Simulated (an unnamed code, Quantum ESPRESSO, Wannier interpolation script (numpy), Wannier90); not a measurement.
**Spin Hall response of NbRu**

How well does NbRu turn a charge current into a spin current?

Program: the unnamed code. Level of theory: PBE, plane waves, spinors with spin–orbit coupling; Wannier interpolation. Results are calculated unless marked as measured.

## Step 1: The starting structure

The structure is monoclinic, space group C2/m (No. 12). The conventional cell has a = 4.658 Å, b = 3.274 Å, c = 4.237 Å, α = 90.00°, β = 90.20°, γ = 90.00°. Nearest to Nb lie 4 Ru at 2.68 Å and 4 Nb at 2.85 Å. Ru has 4 Nb at 2.68 Å and 4 Ru at 2.85 Å nearest. Farther neighbours are not listed.

As a file:

```cif
data_structure
_symmetry_space_group_name_H-M 'P 1'
_symmetry_Int_Tables_number 1
_cell_length_a 2.8468
_cell_length_b 2.8468
_cell_length_c 4.2371
_cell_angle_alpha 90.160
_cell_angle_beta 90.160
_cell_angle_gamma 70.211
_cell_volume 32.31
loop_
_atom_site_label
_atom_site_type_symbol
_atom_site_fract_x
_atom_site_fract_y
_atom_site_fract_z
_atom_site_occupancy
Nb1 Nb 0.00000 0.00000 0.00000 1
Ru2 Ru 0.50000 0.50000 0.50000 1
```

The cell is taken from the Materials Project. The cell comes from a database of computed structures and need not be a phase that has been made.

## Step 2: Self-consistent run

A spin Hall current needs spin–orbit coupling here, so the states are spinors from the start. The run fixes the density and the energy scale for the windows of the Wannier step. A path through the zone is solved too, as a test for the model.

Input file input.yaml:

```yaml
crystal:
  lattice:
    - [2.328933252, -1.637125, 0.0]
    - [2.328933252, 1.637125, 0.0]
    - [-0.0144865691, 0.0, 4.2370870204]
  atoms:
    - { symbol: Nb, position: [0.0, 0.0, 0.0] }
    - { symbol: Ru, position: [0.5, 0.5, 0.5] }
kpoints:
  mp_grid: { grid: [8, 8, 5] }
  band_path:
    path:
      - [0.0, 0.0, 0.0]
      - [-0.3735363265, 0.3735363265, 0.0]
      - [-0.6264636735, -0.3735363265, 0.0]
      - [-0.5, -0.5, 0.0]
      - [0.0, 0.0, 0.0]
      - [-0.5, -0.5, 0.5]
    npoints: 15
scf:
  occupations: { method: fermi_dirac, width: 0.05 }
  n_extra_bands: 25
  max_iter: 120
hamiltonian:
  xc: pbe
  pseudopotentials: { kind: nc_fr }
magnetization:
  noncollinear: true
  spin_orbit: true
basis:
  ecutwfc: 910.0
output:
  write_bands: true
  eigenvalues: true
checkpoint:
  write: ck
```

Run with:

```console
> dft run input.yaml --threads 2 --pin off --max-ram 6144MiB --backend cpu --events-out ev --progress --plain --runs-dir out
```

Numbers of over 12 decimals in the logs are rounded to 6 here.

Output:

```text
Warning: basis.ecutwfc = 910 eV is below the records' recommended 1142.878222 eV, and the density's cutoff is lower with it unless basis.ecutrho_ratio is high enough to keep the records' density cutoff: compare with a run at a higher cutoff
scf.n_extra_bands = 25 over 29 filled bands (N_el = 29.0): the run solves 54 bands
Engine: dft, aarch64-unknown-linux-gnu
Pseudopotentials: kind: nc_fr
Pseudopotential: Nb, nc_fr, valence charge 13, recommended cutoff 1115.666836 eV (normal), Nb.nc_fr.paw (PseudoDojo's, or run here from an input of PseudoDojo's: the run reads no file of this project's for it)
Pseudopotential: Ru, nc_fr, valence charge 16, recommended cutoff 1142.878222 eV (normal), Ru.nc_fr.paw (PseudoDojo's, or run here from an input of PseudoDojo's: the run reads no file of this project's for it)
Functional definition: PBE
  parameter kappa = 0.804
  parameter beta = 0.066725
  exchange = pbe_x(kappa = kappa, mu = beta*pi^2/3)
  correlation = pbe_c(beta = beta)
non-collinear run that drives no moment, with spin-orbit: no starting moment large enough to seed its density (crystal.atoms[].spin), no starting occupations that ask for one, no magnetisation constraint and no magnetic field, so the semilocal B_xc is pinned to zero
Crystal: 2 atoms, lattice volume = 32.310 Å³
Basis set: ecut = 910 eV, 2007 PW (Γ)
Bands: 54, of which v1, the nominal top of the filled ones, is band 29 counted from 1 (28 counted from 0)
Symmetry: 4 space group operations + 4 with time reversal
Magnetic group: BNS 12.59 (UNI 66), of the structure as read, at distance tolerance 3.2e-5 Å
k-points: 93 of 320
Projection manifold: j_resolved (fully-relativistic pseudo-atomic orbitals)
Non-local potential: Nb, projectors of the file, l = 0: 2, l = 1: 4, l = 2: 4
Non-local potential: Ru, projectors of the file, l = 0: 2, l = 1: 4, l = 2: 4
Initial density: superposition of atomic densities (chi_scale 0.1, normalization cell, long waves kept (reshape's long-wave potential 0.00 eV rms))
Initial wavefunctions: pseudopotential atomic-orbital guess
Functional: x = pbe(κ = 0.804, μ = 0.219515), c = pbe(β = 0.066725)
SCF iter   1: F=—  HF=-4448.743807 eV  |F-HF|=—  |Δ(HF+E_count)|=         —  Δρ=2.18e-1  dr2=2.80e1  dr2_m=0.00e0 (ungated)  ethr=3.10e-3  |M|=0.00e0 ∫|m|=0.00e0 μB  |m|>n=0.0e0 m-floor=0.0e0 τ_xc=0.0e0  β_m=0.30  ⟨swp⟩=8.6  Hψ=15242  notcnv=0  defer=650
preconditioner: auto → none  [metal: Δε(μ)=0.004 eV  Ē_g=12.396 eV  σ=0.050 eV  W_gap=0.02  n_scr=6 (ndim 8)  ℏωp=23.6 eV  f_vac=0.000  D(μ)=1.96/eV (n_scr^D=22)  sad-step TF]
SCF iter   2: F=—  HF=-4445.800844 eV  |F-HF|=—  |Δ(HF+E_count)|=    2.94e0  Δρ=6.33e-2  dr2=1.28e0  dr2_m=0.00e0 (ungated)  ethr=3.10e-3  |M|=0.00e0 ∫|m|=0.00e0 μB  |m|>n=0.0e0 m-floor=0.0e0 τ_xc=0.0e0  β_m=0.33  ⟨swp⟩=2.7  Hψ=4714  notcnv=0  defer=1406
SCF iter   3: F=—  HF=-4445.508693 eV  |F-HF|=—  |Δ(HF+E_count)|=   2.92e-1  Δρ=3.64e-2  dr2=5.23e-1  dr2_m=0.00e0 (ungated)  ethr=3.10e-3  |M|=0.00e0 ∫|m|=0.00e0 μB  |m|>n=0.0e0 m-floor=0.0e0 τ_xc=0.0e0  β_m=0.39  ⟨swp⟩=2.6  Hψ=3234  notcnv=0  defer=1412
SCF iter   4: F=—  HF=-4445.434445 eV  |F-HF|=—  |Δ(HF+E_count)|=   7.42e-2  Δρ=1.39e-2  dr2=2.68e-2  dr2_m=0.00e0 (ungated)  ethr=1.80e-3  |M|=0.00e0 ∫|m|=0.00e0 μB  |m|>n=0.0e0 m-floor=0.0e0 τ_xc=0.0e0  β_m=0.49  ⟨swp⟩=2.5  Hψ=2850  notcnv=0  defer=1412
SCF iter   5: F=—  HF=-4445.432533 eV  |F-HF|=—  |Δ(HF+E_count)|=   1.91e-3  Δρ=4.64e-3  dr2=7.94e-3  dr2_m=0.00e0 (ungated)  ethr=9.24e-5  |M|=0.00e0 ∫|m|=0.00e0 μB  |m|>n=0.0e0 m-floor=0.0e0 τ_xc=0.0e0  β_m=0.47  ⟨swp⟩=2.8  Hψ=4083  notcnv=0  defer=1406
SCF iter   6: F=—  HF=-4445.431859 eV  |F-HF|=—  |Δ(HF+E_count)|=   6.73e-4  Δρ=1.42e-3  dr2=5.18e-4  dr2_m=0.00e0 (ungated)  ethr=2.74e-5  |M|=0.00e0 ∫|m|=0.00e0 μB  |m|>n=0.0e0 m-floor=0.0e0 τ_xc=0.0e0  β_m=0.59  ⟨swp⟩=1.0  Hψ=1826  notcnv=0  defer=1402
SCF iter   7: F=—  HF=-4445.431838 eV  |F-HF|=—  |Δ(HF+E_count)|=   2.17e-5  Δρ=1.68e-4  dr2=7.24e-6  dr2_m=0.00e0 (ungated)  ethr=1.78e-6  |M|=0.00e0 ∫|m|=0.00e0 μB  |m|>n=0.0e0 m-floor=0.0e0 τ_xc=0.0e0  β_m=0.66  ⟨swp⟩=1.0  Hψ=1869  notcnv=0  defer=1402
SCF iter   8: F=—  HF=-4445.432009 eV  |F-HF|=—  |Δ(HF+E_count)|=   1.71e-4  Δρ=5.20e-5  dr2=5.92e-7  dr2_m=0.00e0 (ungated)  ethr=2.49e-8  |M|=0.00e0 ∫|m|=0.00e0 μB  |m|>n=0.0e0 m-floor=0.0e0 τ_xc=0.0e0  β_m=0.72  ⟨swp⟩=2.2  Hψ=3153  notcnv=0  defer=1402
SCF iter   9: F=-4445.432009 eV  HF=-4445.432009 eV  |F-HF|=1.04e-9  |Δ(HF+E_count)|=   5.39e-8  Δρ=6.67e-6  dr2=4.78e-9  dr2_m=0.00e0 (ungated)  ethr=3.45e-10  |M|=0.00e0 ∫|m|=0.00e0 μB  |m|>n=0.0e0 m-floor=0.0e0 τ_xc=0.0e0  ⟨swp⟩=12.7  Hψ=15052  notcnv=0
SCF 1 converged in 9 iterations: F = -4445.432009 eV  dr2 = 4.78e-9
NSCF: frozen V_eff on 76 k-points
SCF converged after 9 iterations
Magnetization: |M| = 0.0000 μB,  M = (+0.0000, +0.0000, +0.0000) μB
Absolute magnetization: 0.0000 μB (∫|m|)
  site 0: m = (+0.0000, +0.0000, +0.0000) μB, |m| = 0.0000 μB  (R = 1.10 Å)
  site 1: m = (+0.0000, +0.0000, +0.0000) μB, |m| = 0.0000 μB  (R = 1.10 Å)
Free energy (F): -4445.432009 eV
Harris-Foulkes:  -4445.432009 eV  (|F-HF|=1.04e-9)
Internal energy: -4445.411903 eV  (E = F + TS)
E sigma→0 (E₀):  -4445.421956 eV
Entropy (-TS):   -0.020105 eV (-10.053 meV/atom)
Fermi energy:    20.181802 eV
--- Per-component energies (eV) ---
  E_band       = -147.968326
  E_kinetic    = 1380.646130
  E_local      = -2608.949072  (includes V_loc(G=0)·N_el)
  E_nonlocal   = 422.597838
  E_hartree    = 653.759252
  E_xc         = -819.931009
  E_vxc        = -649.782727  (∫ρ·V_xc dr)
  E_ewald      = -3473.535041
  E_smearing   = -0.020105  (= −TS)
  E_closure    = -0.000000  (closes the sum)
  Σ components = -4445.432009   (vs F -4445.432009, Δ=0.00e0)
--- Band table (eV; the first three rows and the last of 93) ---
  k-point 0: bands = [... 25 lower, 18.5515, 19.5821, 19.5821, 19.9455, 19.9455, 20.8944, 20.8944, 22.7436, ... 21 higher]
  k-point 1: bands = [... 25 lower, 18.6786, 19.3247, 19.3247, 19.8951, 19.8951, 20.1950, 20.1950, 21.8581, ... 21 higher]
  k-point 2: bands = [... 25 lower, 18.8192, 19.0127, 19.0127, 19.3231, 19.3231, 19.8240, 19.8240, 20.3710, ... 21 higher]
  k-point 92: bands = [... 25 lower, 17.8292, 19.4213, 19.4213, 20.6537, 20.6537, 21.4136, 21.4136, 21.9891, ... 21 higher]
```

Elapsed: 50 s, on 2 threads of Arm Neoverse V2, shared host; peak memory 0.76 GiB.

The column dr2 measures how far the density is from self-consistency, as an energy; F and HF (Harris–Foulkes) agree once it is small.

This step gave:

| Property | Result |
| --- | --- |
| Fermi energy | 20.18 eV |

The run, held to time reversal, converged; its Fermi energy lies at 20.18 eV on this program's zero.

The cutoff lies under the one recommended for these potentials, to save time; total energies need not be converged at it.

## Step 3: The Wannier set

The dense sums are done on a tight-binding model made from this coarse mesh. The frozen window covers the Fermi energy, where the model has to be best; the outer window reaches high to give the trial orbitals states to project on.

Trial orbitals: Nb 5s, Nb 5p, Nb 4d, Ru 5s, Ru 5p and Ru 4d (36 spinor functions). The windows are counted from the Fermi energy of the run before: outer to 38.9 eV above it, frozen to 3.0 eV.

input.yaml, the sections that differ from step 2:

```yaml
kpoints:
  mp_grid: { grid: [8, 8, 5] }
checkpoint:
  read: ck
  post_process_only: true
output:
  wannier:
    kmesh: [5, 5, 3]
    projections:
      - { species: Nb, l: s, shell: 5 }
      - { species: Nb, l: p, shell: 5 }
      - { species: Nb, l: d, shell: 4 }
      - { species: Ru, l: s, shell: 5 }
      - { species: Ru, l: p, shell: 5 }
      - { species: Ru, l: d, shell: 4 }
    seedname: w
    disentanglement: { window: [13.03, 59.11], frozen_window: [13.03, 23.18] }
# crystal, scf, hamiltonian, magnetization, basis: as in step 2
```

Output:

```text
[...]
Nb: the file doesn't list 5p, so it is added from the neutral free atom
Ru: the file doesn't list 5p, so it is added from the neutral free atom
[...]
Crystal: 2 atoms, lattice volume = 32.310 Å³
Basis set: ecut = 910 eV, 2007 PW (Γ)
Bands: 54, of which v1, the nominal top of the filled ones, is band 29 counted from 1 (28 counted from 0)
Symmetry: 4 space group operations + 4 with time reversal
[...]
k-points: 93 of 320
Projection manifold: j_resolved (fully-relativistic pseudo-atomic orbitals)
[...]
Stability of the state it starts from, as read at its close in the noncollinear treatment: not read negative (Ritz values of 1 − χ₀K, real part plus size of imaginary part, from 0.95 to 1.1, by its mixing steps under the symmetry group of the SCF that read it)
[...]
NSCF: frozen V_eff on 93 k-points
SCF 1: post-processed at a frozen density
[...]
WARN: eigensolver did not converge (k=1): 2 band(s) unlocked after 20 sweeps at ethr=2.33e-12 eV (storage-precision floor; scheduled 1.00e-12 eV) (lowest unlocked band 52, counted from 0; max residual 3.32e-5 eV among the unlocked bands, 3.32e-5 eV over every band; other slots of this pass that fall short are told together in one closing line; warning suppressed until the next SCF loop or pass starts)
WARN: eigensolver did not converge in 5 slots of this pass, the one above among them; of largest residual over every band (k=2): 2 band(s) unlocked (lowest unlocked band 52, counted from 0; max residual 1.66e-4 eV among the unlocked bands, 1.66e-4 eV over every band); of lowest unlocked band (k=1): band 52
the Wannier pass solved 26 of the 75 points of its mesh, and has the states at the others by symmetry: states obtained by the crystal's operations at points that were solved too leave a residual of 6.94e-13 eV (read by the count's bands and the next), within 1.67e-5 eV
[...]
post-processed at a frozen density (a non-self-consistent diagonalisation pass)
Frozen density: held to its close (this run's Kohn–Sham map moves it by 1.004 times the closing residual that it is held to, a close tighter than 2.5e-8 e/Å³ being held as that figure; up to 4 times is held)
Magnetization: |M| = 0.0000 μB,  M = (+0.0000, +0.0000, +0.0000) μB
Absolute magnetization: 0.0000 μB (∫|m|)
  site 0: m = (+0.0000, +0.0000, +0.0000) μB, |m| = 0.0000 μB  (R = 1.10 Å)
  site 1: m = (+0.0000, +0.0000, +0.0000) μB, |m| = 0.0000 μB  (R = 1.10 Å)
Free energy (F): -4445.432009 eV
[...]
Internal energy: -4445.411903 eV  (E = F + TS)
E sigma→0 (E₀):  -4445.421956 eV
Entropy (-TS):   -0.020105 eV (-10.053 meV/atom)
Fermi energy:    20.181802 eV
[...]
--- Band table (eV; the first three rows and the last of 93) ---
  k-point 0: bands = [... 25 lower, 18.5515, 19.5821, 19.5821, 19.9455, 19.9455, 20.8944, 20.8944, 22.7436, ... 21 higher]
  k-point 1: bands = [... 25 lower, 18.6786, 19.3247, 19.3247, 19.8951, 19.8951, 20.1950, 20.1950, 21.8581, ... 21 higher]
  k-point 2: bands = [... 25 lower, 18.8192, 19.0127, 19.0127, 19.3231, 19.3231, 19.8240, 19.8240, 20.3710, ... 21 higher]
  k-point 92: bands = [... 25 lower, 17.8292, 19.4213, 19.4213, 20.6537, 20.6537, 21.4136, 21.4136, 21.9891, ... 21 higher]
```

Run time: 97 s. Hardware: 2 threads; peak memory 0.74 GiB; 3.2 min of CPU time.

The run warns that some states missed the solver's threshold; the test on the path below shows whether that reached the model.

The run wrote the overlaps, projections and energies for the next step.

## Step 4: Berry-phase sums

The spin Berry curvature peaks sharply where spin–orbit coupling splits states near the Fermi energy, so the sum is repeated on finer meshes, and a temperature smooths the occupation step.

A script picks the subspace from the projections, lowers the spread by a short descent, and takes spin and orbital operators from the orthonormalised projections. Pairs of states closer than 0.02 eV are damped in the spin and orbital sums (the key broadening serves the optics alone). Meshes are rounded to multiples of the Wannier mesh, and the results are averaged over the point group, which imposes its zeros and equalities. The tops of the windows are set anew from the energies on the Wannier mesh. 

Input file berry.in:

```
seed = w
model = projections
fermi_energy = 20.18180
temperature = 300
threads = 2
electrons = 13
meshes = 15 15 9  30 30 18  50 50 30
reduce_mesh = true
outer_window = 13.03 56.78
frozen_window = 13.03 23.18
subspace_iterations = 15
spread_steps = 150
start = atomic
broadening = 0.05
bands_file = bands.tsv
path = 0 0 0  -0.37353633 0.37353633 -0  -0.62646367 -0.37353633 0  -0.5 -0.5 0  0 0 0  -0.5 -0.5 0.5
check_window = 1.5
```

Run with:

```console
> python berry.py berry.in
```

Output:

```text
Wannier interpolation of Berry-phase quantities

 bands 84, functions 36, k-points 75 (5 5 3), neighbours 12
 states in the outer window: 60 to 66; frozen: 18 to 24
 subspace: Omega_I = 33.5561 A^2 after 15 iterations; least singular value of the projections 2.76e-02; spread descent 150 steps; share on the trial orbitals 0.9869
 total spread 41.2434 A^2
   n      centre (A)                     spread (A^2)
   1    0.6421   -0.0001   -0.5931     1.3237
   2   -0.6534    0.0003    0.5935     1.3270
   3    0.6442    0.0004    0.5972     1.3264
   4   -0.6304   -0.0003   -0.6025     1.3266
   5   -0.6434    0.0008   -0.5891     1.3221
   6    0.6556   -0.0008    0.5861     1.3238
[...]
sums are averaged over 8 operations of the point group (4 with time reversal)
 Fermi level of the model for 13 electrons at 300 K: 20.1840 eV (+2 meV from the typed one)

 bands on the path within 1.5 eV of the Fermi level: miss against the run's own, r.m.s. 24.8 meV, largest 128 meV (818 levels)
 model ready after 28 s

 anomalous Hall conductivity at the Fermi level (S/cm)
   mesh            T = 0: yz          zx          xy    |  T: yz          zx          xy       seconds   points summed
   15   15    9          0.0         0.0         0.0  |         0.0         0.0         0.0       2.8      2025
   30   30   18          0.0         0.0         0.0  |         0.0         0.0         0.0       6.7      5100
   50   50   30          0.0         0.0         0.0  |         0.0         0.0         0.0      28.1     21150
 mesh 15 15 9: spin Hall z:xy x:yz y:zx     251.5     615.2     -32.2; orbital    3193.3    5018.7    2163.1; Nernst   0.000   0.000   0.000
 mesh 30 30 18: spin Hall z:xy x:yz y:zx     144.1     320.3     -27.0; orbital    3999.2    5148.4    2636.0; Nernst   0.000   0.000   0.000
 mesh 50 50 30: spin Hall z:xy x:yz y:zx     164.3     412.5      15.1; orbital    3912.9    5158.7    2289.3; Nernst   0.000   0.000   0.000
 largest part removed by the averaging on the shifted mesh 15 15 9 (noise of model and mesh): ahc 26, shc 97, ohc 862

 at the Fermi level, T = 300 K: states below 13.003, density of states 2.620 /eV a cell
[...]
plasma energies xx yy zz (eV):    6.700    6.664    7.039
[...]
spin Hall conductivity ((hbar/e) S/cm); rows current, columns field
   x         0.0       -9.3        0.0
            19.6        0.0      412.5
             0.0     -443.3        0.0
   y         9.1        0.0       -1.3
             0.0        2.0        0.0
            15.1        0.0        0.8
   z         0.0      164.3        0.0
          -186.5        0.0      -15.5
             0.0        8.2        0.0
 orbital (atom-centred) Hall conductivity ((hbar/e) S/cm); rows current, columns field
   x         0.0       14.7        0.0
            -8.8        0.0     5158.7
             0.0    -4777.5        0.0
   y        -4.8        0.0    -1516.5
             0.0      -24.1        0.0
          2289.3        0.0       11.4
   z         0.0     3912.9        0.0
         -2788.6        0.0       41.2
             0.0       -3.1        0.0
[...]
done after 66 s
```

Wall time 66 s (2 threads); peak memory 0.52 GiB; 1.8 min of CPU time.

The model follows the run's bands within 1.5 eV of the Fermi energy to 25 meV r.m.s. and 128 meV at worst, inside the 50 and 400 meV that were set as limits.

Wannier model against the run's bands. Electronic bands along the path, in eV, zero at the Fermi level of the self-consistent run; # counts the bands kept:

```
          point     #9    #10    #11    #12    #13    #14    #15    #16
              Γ  -1.63  -1.63  -0.60  -0.60  -0.24  -0.24   0.71   0.71
0.47 of the way  -1.56  -1.56  -0.69  -0.68  -0.58  -0.58  -0.53  -0.52
              C  -1.35  -1.35   1.30   1.30   1.41   1.41   1.92   1.92
0.47 of the way  -2.11  -2.11  -1.48  -1.48  -0.64  -0.64   0.17   0.17
             C2  -1.35  -1.35   1.30   1.30   1.41   1.41   1.92   1.92
0.47 of the way  -0.29  -0.29   1.52   1.52   1.81   1.81   2.54   2.54
             Y2   0.88   0.88   1.22   1.22   1.54   1.54   2.59   2.60
0.47 of the way  -2.03  -2.02  -1.41  -1.41   0.74   0.74   1.70   1.70
              Γ  -1.63  -1.63  -0.60  -0.60  -0.24  -0.24   0.71   0.71
0.47 of the way  -2.23  -2.23  -1.73  -1.73   0.17   0.18   0.70   0.70
             M2  -1.98  -1.98  -1.03  -1.02  -0.07  -0.07   1.25   1.25
```

The same for DFT:

```
point     #9    #10    #11    #12    #13    #14   #15   #16
    Γ  -1.63  -1.63  -0.60  -0.60  -0.24  -0.24  0.71  0.71
    C  -1.37  -1.37   1.29   1.29   1.40   1.40  1.92  1.92
   C2  -1.37  -1.37   1.29   1.29   1.40   1.40  1.92  1.92
   Y2   1.00   1.00   1.19   1.19   1.55   1.55  2.52  2.52
    Γ  -1.63  -1.63  -0.60  -0.60  -0.24  -0.24  0.71  0.71
   M2  -1.98  -1.98  -1.07  -1.07  -0.06  -0.06  1.24  1.24
```

On the meshes from coarse to fine the spin Hall component z:xy at 300 K reads 252, 144 and 164 (hbar/e) S/cm. The last step changes it by about 12 %, so the sum is not converged.

T = 300 K, mesh [50, 50, 30]. The spin Hall conductivity by shift of the Fermi energy, zero at the neutral filling; values in (hbar/e) S/cm:

```
shift of the Fermi energy (eV)   z:xy  x:yz   y:zx
                         -1.50   -186  -591   27.1
                         -1.35   -255  -374   -330
                         -1.20   -343  -250   -534
                         -1.05   -290  -244   -375
                         -0.95   -284  -156   -338
                         -0.80   -282  -122   -303
                         -0.65   -175  -134   -318
                         -0.50  -56.3  -116   -276
                         -0.35    148  -0.9   -112
                         -0.20    321  98.8  -17.4
                         -0.05    196   330   16.5
                          0.00    164   412   15.1
                          0.05    145   415    9.1
                          0.20   26.4   269   44.7
                          0.35   -226   135   88.8
                          0.50   -536   120   56.9
                          0.65   -305  82.9  -10.8
                          0.80  -68.6   231  -61.1
                          0.95   -8.2   110   26.6
                          1.05   22.5  66.9    123
                          1.20   41.9  56.1    266
                          1.35   96.2  21.3     53
                          1.50   72.9  79.1  -52.5
```

[end of part 1 of 2]

[Logs and program files are shortened in this print: banners, set-up blocks, solver, clock and traceback lines can be left out without a mark of their own.]

[Logs are printed without paths, hosts, clocks, repeated set-up lines and the standing remarks that a program may print on its own settings, such as how far it seeks lower states.]

[Hosts, paths, dates, database ids (printed as entryN), source tags and the programs' standing remarks are cut or masked in the printed files.]

[Where a cell is said to come from a database of computed structures, the database is the Materials Project.]

[Lattice constants of own cells that a recipe calls measured were typed without a cited source.]

[This study's Quantum ESPRESSO runs used version 7.5.]
